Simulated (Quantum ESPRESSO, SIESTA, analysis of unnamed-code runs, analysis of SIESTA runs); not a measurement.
# V_O (site 2) in ZrO2 (P2_1/c): how far do the levels depend on the basis and the k-points? (SIESTA), part 4 of 4

Question: at which Fermi levels does V_O (site 2) in ZrO2 (P2_1/c) change its charge, and how much of the answer depends on the basis and the k-points? The model is a cell of 96 host atoms with 1 O taken out.

SIESTA 5.4.2; SIESTA numerical-orbital DFT, PBEsol, DZP basis, PseudoDojo 0.4.1 potentials converted to PSML; charged supercells in a uniform background, point-charge correction with alignment at far sites.

So far. Step 5 (Relaxing each charge state): Against the host's sites the lattice moves most at charge +2 (0.28 Å); the smallest move among the states is 0.06 Å. Step 6 (Corrections and levels): So at this level: (+2/+1) at 2.06 eV (2.28 without the correction), (+1/0) at 2.29 eV (2.37 without the correction) and (0/−1) at 3.41 eV (3.36 without the correction), in a gap of 3.29 eV. (0/−1) lies outside the gap, so the charge beyond is not the lowest at any Fermi level in the gap, within the error of the correction.

## 8. SIESTA, PBEsol, DZP, energy shift 0.02 Ry, with orbitals at the vacancy, k = ¼

Level of this step: SIESTA numerical-orbital DFT, PBEsol, DZP basis, PseudoDojo 0.4.1 potentials converted to PSML; single point of a defect supercell at fixed charge in a uniform background (SIESTA).

The orbitals' energy shift goes from 0.005 to 0.02 Ry on the same structures. A larger shift confines the orbitals more: the run is cheaper, and the tails that carry anions and vacancy electrons are cut.

defect.fdf reads:

```
SystemName                      Zr32O63
SystemLabel                     defect
NumberOfSpecies                 3
NumberOfAtoms                   96
%block ChemicalSpeciesLabel
  1   40 Zr
  2    8 O
  3   -8 O_ghost
%endblock ChemicalSpeciesLabel
LatticeConstant                 1.0 Ang
%block LatticeVectors
    10.318322000    -0.000002000     0.001048000
    -0.000002000    10.502016000     0.000004000
    -1.748416000     0.000004000    10.455782000
%endblock LatticeVectors
AtomicCoordinatesFormat         Fractional
%block AtomicCoordinatesAndAtomicSpecies
     0.359820747     0.479298464     0.396129050  1
     0.357692834     0.272891332     0.144775211  1
     0.139426723     0.228218740     0.355281792  1
[... 46 atom lines left out ...]
     0.862498858     0.270251363     0.145716697  1
[... 1 atom line left out ...]
     0.641834154     0.017320567     0.101783232  1
[... 9 atom lines left out ...]
     0.637733327     0.228749781     0.854106440  1
[... 4 atom lines left out ...]
     0.724864361     0.378938056     0.730481262  2
[... 4 atom lines left out ...]
     0.863369732     0.977827890     0.394491897  1
[... 15 atom lines left out ...]
     0.538302981     0.577078858     0.918115216  2
[... 7 atom lines left out ...]
     0.723801471     0.370988721     0.491340674  3
%endblock AtomicCoordinatesAndAtomicSpecies
%block kgrid.MonkhorstPack
    1   0   0  0.25
    0   1   0  0.25
    0   0   1  0.25
%endblock kgrid.MonkhorstPack
XC.Functional                   GGA
XC.Authors                      PBEsol
PAO.BasisSize                   DZP
PAO.EnergyShift                 0.02 Ry
Mesh.Cutoff                     300 Ry
NetCharge                       2.0
OccupationFunction              FD
ElectronicTemperature           0.01 eV
MaxSCFIterations                150
SCF.MustConverge                true
SCF.Mixer.Method                Pulay
SCF.Mixer.Weight                0.2
SCF.Mixer.History               10
SCF.DM.Tolerance                1.0e-4
SCF.H.Tolerance                 1.0e-3 eV
WriteForces                     true
Charge.Mulliken                 end
SaveRho                         true
SaveElectrostaticPotential      true
Charge.Hirshfeld                end
Charge.Voronoi                  end
```

On the command line:

```bash
OMP_NUM_THREADS=1 siesta defect.fdf > defect.out
```

Output:

```text
Version         : 5.4.2

                           ***********************
                           *  WELCOME TO SIESTA  *
                           ***********************

[...]
reinit: Reading from file defect.fdf

reinit: -----------------------------------------------------------------------
reinit: System Name: Zr32O63
reinit: -----------------------------------------------------------------------
reinit: System Label: defect
reinit: -----------------------------------------------------------------------

initatom: Reading input for the pseudopotentials and atomic orbitals ----------
Species number:   1 Atomic number:   40 Label: Zr
Species number:   2 Atomic number:    8 Label: O
Species number:   3 Atomic number:   -8 Label: O_ghost (floating PAOs)

[... pseudopotential checks and orbital generation ...]

prinput: Basis input

PAO.BasisType split

%block ChemicalSpeciesLabel
    1   40 Zr                      # Species index, atomic number, species label
    2    8 O                       # Species index, atomic number, species label
    3   -8 O_ghost                 # Species index, atomic number, species label
%endblock ChemicalSpeciesLabel

%block PAO.Basis                 # Define Basis set
# WARNING: This information might be incomplete!
Zr                    5                    # Species label, number of l-shells
 n=4   0   1                         # n, l, Nzeta
   2.979
   1.000
 n=5   0   2                         # n, l, Nzeta
   7.167      5.579
   1.000      1.000
 n=4   1   1                         # n, l, Nzeta
   3.394
   1.000
 n=5   1   1                         # n, l, Nzeta
   7.167
   1.000
 n=4   2   2                         # n, l, Nzeta
   5.557      4.040
[...]
(Free)E + p*V (eV/cell)   -72484.8790
Target enthalpy (eV/cell)   -72429.6257
[...]
siesta: Final energy (eV):
siesta:  Band Struct. =  -15603.235024
siesta:       Kinetic =   31440.796321
siesta:       Hartree =   13339.124516
siesta:         Exch. =  -14548.766734
siesta:         Corr. =   -1195.586084
siesta:   Exch.-corr. =  -15744.352817
siesta:  Ion-electron =  -58533.497464
siesta:       Ion-ion =  -42931.696264
siesta:         Total =  -72429.625708
siesta:         Fermi =      -4.137972
[...]
siesta: Atomic forces (eV/Ang):
siesta:      1    0.076691   -0.042651    0.126397
siesta:      2    0.046121    0.011196    0.084696
siesta:      3   -0.048623   -0.034978   -0.119744
[...]
siesta:     95   -0.058927    0.019436   -0.150902
siesta:     96    0.026996    0.050454   -0.004918
siesta: ----------------------------------------
siesta:    Tot    0.004340    0.000741    0.027061
[...]
siesta: Stress tensor (static) (eV/Ang**3):
siesta:     0.047995    0.001039   -0.000677
siesta:     0.001039    0.047132   -0.002342
siesta:    -0.000678   -0.002342    0.051169
[...]
siesta: Cell volume =       1133.041059 Ang**3
[...]
siesta: Pressure (static):
siesta:                Solid            Molecule  Units
siesta:          -0.00053112         -0.00052380  Ry/Bohr**3
siesta:          -0.04876544         -0.04809283  eV/Ang**3
siesta:         -78.13084873        -77.05321435  kBar
[...]
mulliken: Qtot =      760.000

Mulliken Atomic Populations:
Atom #   charge [q] valence [e]  Species
     1     0.874173   11.125827  Zr
     2     0.877785   11.122215  Zr
     3     0.871456   11.128544  Zr
[...]
5    -0.394333    6.394333  O
     6    -0.391678    6.391678  O
     7    -0.437490    6.437490  O
[...]
86     0.885842   11.114158  Zr
    87     0.868528   11.131472  Zr
[...]
94    -0.396020    6.396020  O
    95    -0.392215    6.392215  O
    96     5.963418    0.036582  O_ghost
 Total     8.000000

[...]
Job completed
```

On the kept structures the largest force at this level is 0.33 eV/Å, so they are not at rest here, and a relaxation would lower the states by unlike amounts.

The kept cell is not at rest at this level: the host stands at -9 GPa, against -0.1 GPa at the first level, which bears on gap and formation energies.

By state, in eV; the first energy still holds the atoms taken out or put in:

| charge | moment (μB) | energy over the host, electrons at the valence top | point-charge term | potential shift at far sites | its spread | correction |
| --- | --- | --- | --- | --- | --- | --- |
| −1 | 1 | 455.273 | 0.096 | 0.035 | 0.020 | 0.061 |
| 0 | 0 | 451.923 | 0.000 | - | - | 0.000 |
| +1 | 1 | 449.521 | 0.096 | -0.018 | 0.052 | 0.078 |
| +2 | 0 | 447.201 | 0.385 | -0.047 | 0.108 | 0.291 |

Against the first level the gap goes from 3.29 to 3.28 eV, and the level that moves most, (+2/+1), from 2.06 to 2.11 eV.

## 9. Side by side

Gap and levels in eV, each above its own valence top:

| level of method | gap | (+2/+1) | (+1/0) | (0/−1) | (+2/0) | runs |
| --- | --- | --- | --- | --- | --- | --- |
| SIESTA, PBEsol, DZP, energy shift 0.005 Ry, with orbitals at the vacancy, k = ¼ | 3.29 | 2.06 | 2.29 | 3.41 | - | relaxations |
| SIESTA, PBEsol, DZP, energy shift 0.005 Ry, with orbitals at the vacancy, 2×2×2 | 3.29 | - | - | - | 2.17 | single points |
| SIESTA, PBEsol, DZP, energy shift 0.02 Ry, with orbitals at the vacancy, k = ¼ | 3.28 | 2.11 | 2.32 | 3.41 | - | single points |

Values below zero or above the gap of their row lie outside the gap.

Formation energies in eV with the Fermi level at the valence top and the elements as references, each run at its own level:

| level of method | +2 | +1 | 0 | −1 |
| --- | --- | --- | --- | --- |
| SIESTA, PBEsol, DZP, energy shift 0.005 Ry, with orbitals at the vacancy, k = ¼ | 1.88 | 3.94 | 6.23 | 9.64 |
| SIESTA, PBEsol, DZP, energy shift 0.005 Ry, with orbitals at the vacancy, 2×2×2 | 1.88 | - | 6.22 | - |
| SIESTA, PBEsol, DZP, energy shift 0.02 Ry, with orbitals at the vacancy, k = ¼ | 2.65 | 4.76 | 7.08 | 10.50 |

## 10. Outcome

| Property | Result |
| --- | --- |
| gap of the host (SIESTA, PBEsol) | 3.29 eV |
| largest shift of a level that keeps clear of the band edges, SIESTA, PBEsol, DZP, energy shift 0.02 Ry, with orbitals at the vacancy, k = ¼ | 0.05 eV |
| level (plus 2/plus 1), SIESTA, PBEsol, DZP, energy shift 0.005 Ry, with orbitals at the vacancy, k = ¼ | 2.06 eV above the valence top |
| level (plus 1/0), SIESTA, PBEsol, DZP, energy shift 0.005 Ry, with orbitals at the vacancy, k = ¼ | 2.29 eV above the valence top |
| level (0/minus 1), SIESTA, PBEsol, DZP, energy shift 0.005 Ry, with orbitals at the vacancy, k = ¼ | 3.41 eV above the valence top, near a band edge before or after the correction |
| level (plus 2/0), SIESTA, PBEsol, DZP, energy shift 0.005 Ry, with orbitals at the vacancy, 2×2×2 | 2.17 eV above the valence top |

At the level trusted most (SIESTA, PBEsol, DZP, energy shift 0.005 Ry, with orbitals at the vacancy, 2×2×2) the charge changes at 2.17 eV (+2/0) above the valence top, in a gap of 3.29 eV. Charge +1 was not obtained at that level, so a level that spans it is only the mean of the two that it hides, and no sign that this charge is unstable. Going to PBEsol, DZP, energy shift 0.02 Ry, with orbitals at the vacancy, k = ¼ moves the levels that keep clear of the band edges by at most 0.05 eV. Missing from later rungs, so that levels that rest on them could not be compared there: charge −1 with moment 1 μB in SIESTA, PBEsol, DZP, energy shift 0.005 Ry, with orbitals at the vacancy, 2×2×2 (time limit) and charge +1 with moment 1 μB in SIESTA, PBEsol, DZP, energy shift 0.005 Ry, with orbitals at the vacancy, 2×2×2 (time limit). The formation energy turns negative for some Fermi levels (Zr-rich), which would push the Fermi level away from there. Only the charges −1, 0, +1 and +2 were placed; others may be stable too. What this leaves open: PBEsol makes the gap too small and tends to spread out bound carriers; where a gas molecule sets a chemical potential or the host's formation energy, its binding is uncorrected.

[Logs are printed without paths, hosts, clocks, repeated set-up lines and the standing remarks that a program may print on its own settings, such as how far it seeks lower states.]

[Hosts, paths, dates, database ids (printed as entryN), source tags and the programs' standing remarks are cut or masked in the printed files.]

[For some hosts the program warned that the k-mesh of the response run may be too coarse for force constants and the static dielectric constant; such warnings are not shown here.]

[Charge tables in the logs are Mulliken or Hirshfeld populations, whose sizes and signs can differ; where basis functions stand at a vacancy, SIESTA counts their charge against the missing atom's valence.]

[In relaxation paths of CP2K, step 0 can be the structure after the first move, since the trajectory file begins there, and the last row can be the final structure solved once more.]

[This study's Quantum ESPRESSO runs used version 7.5.]
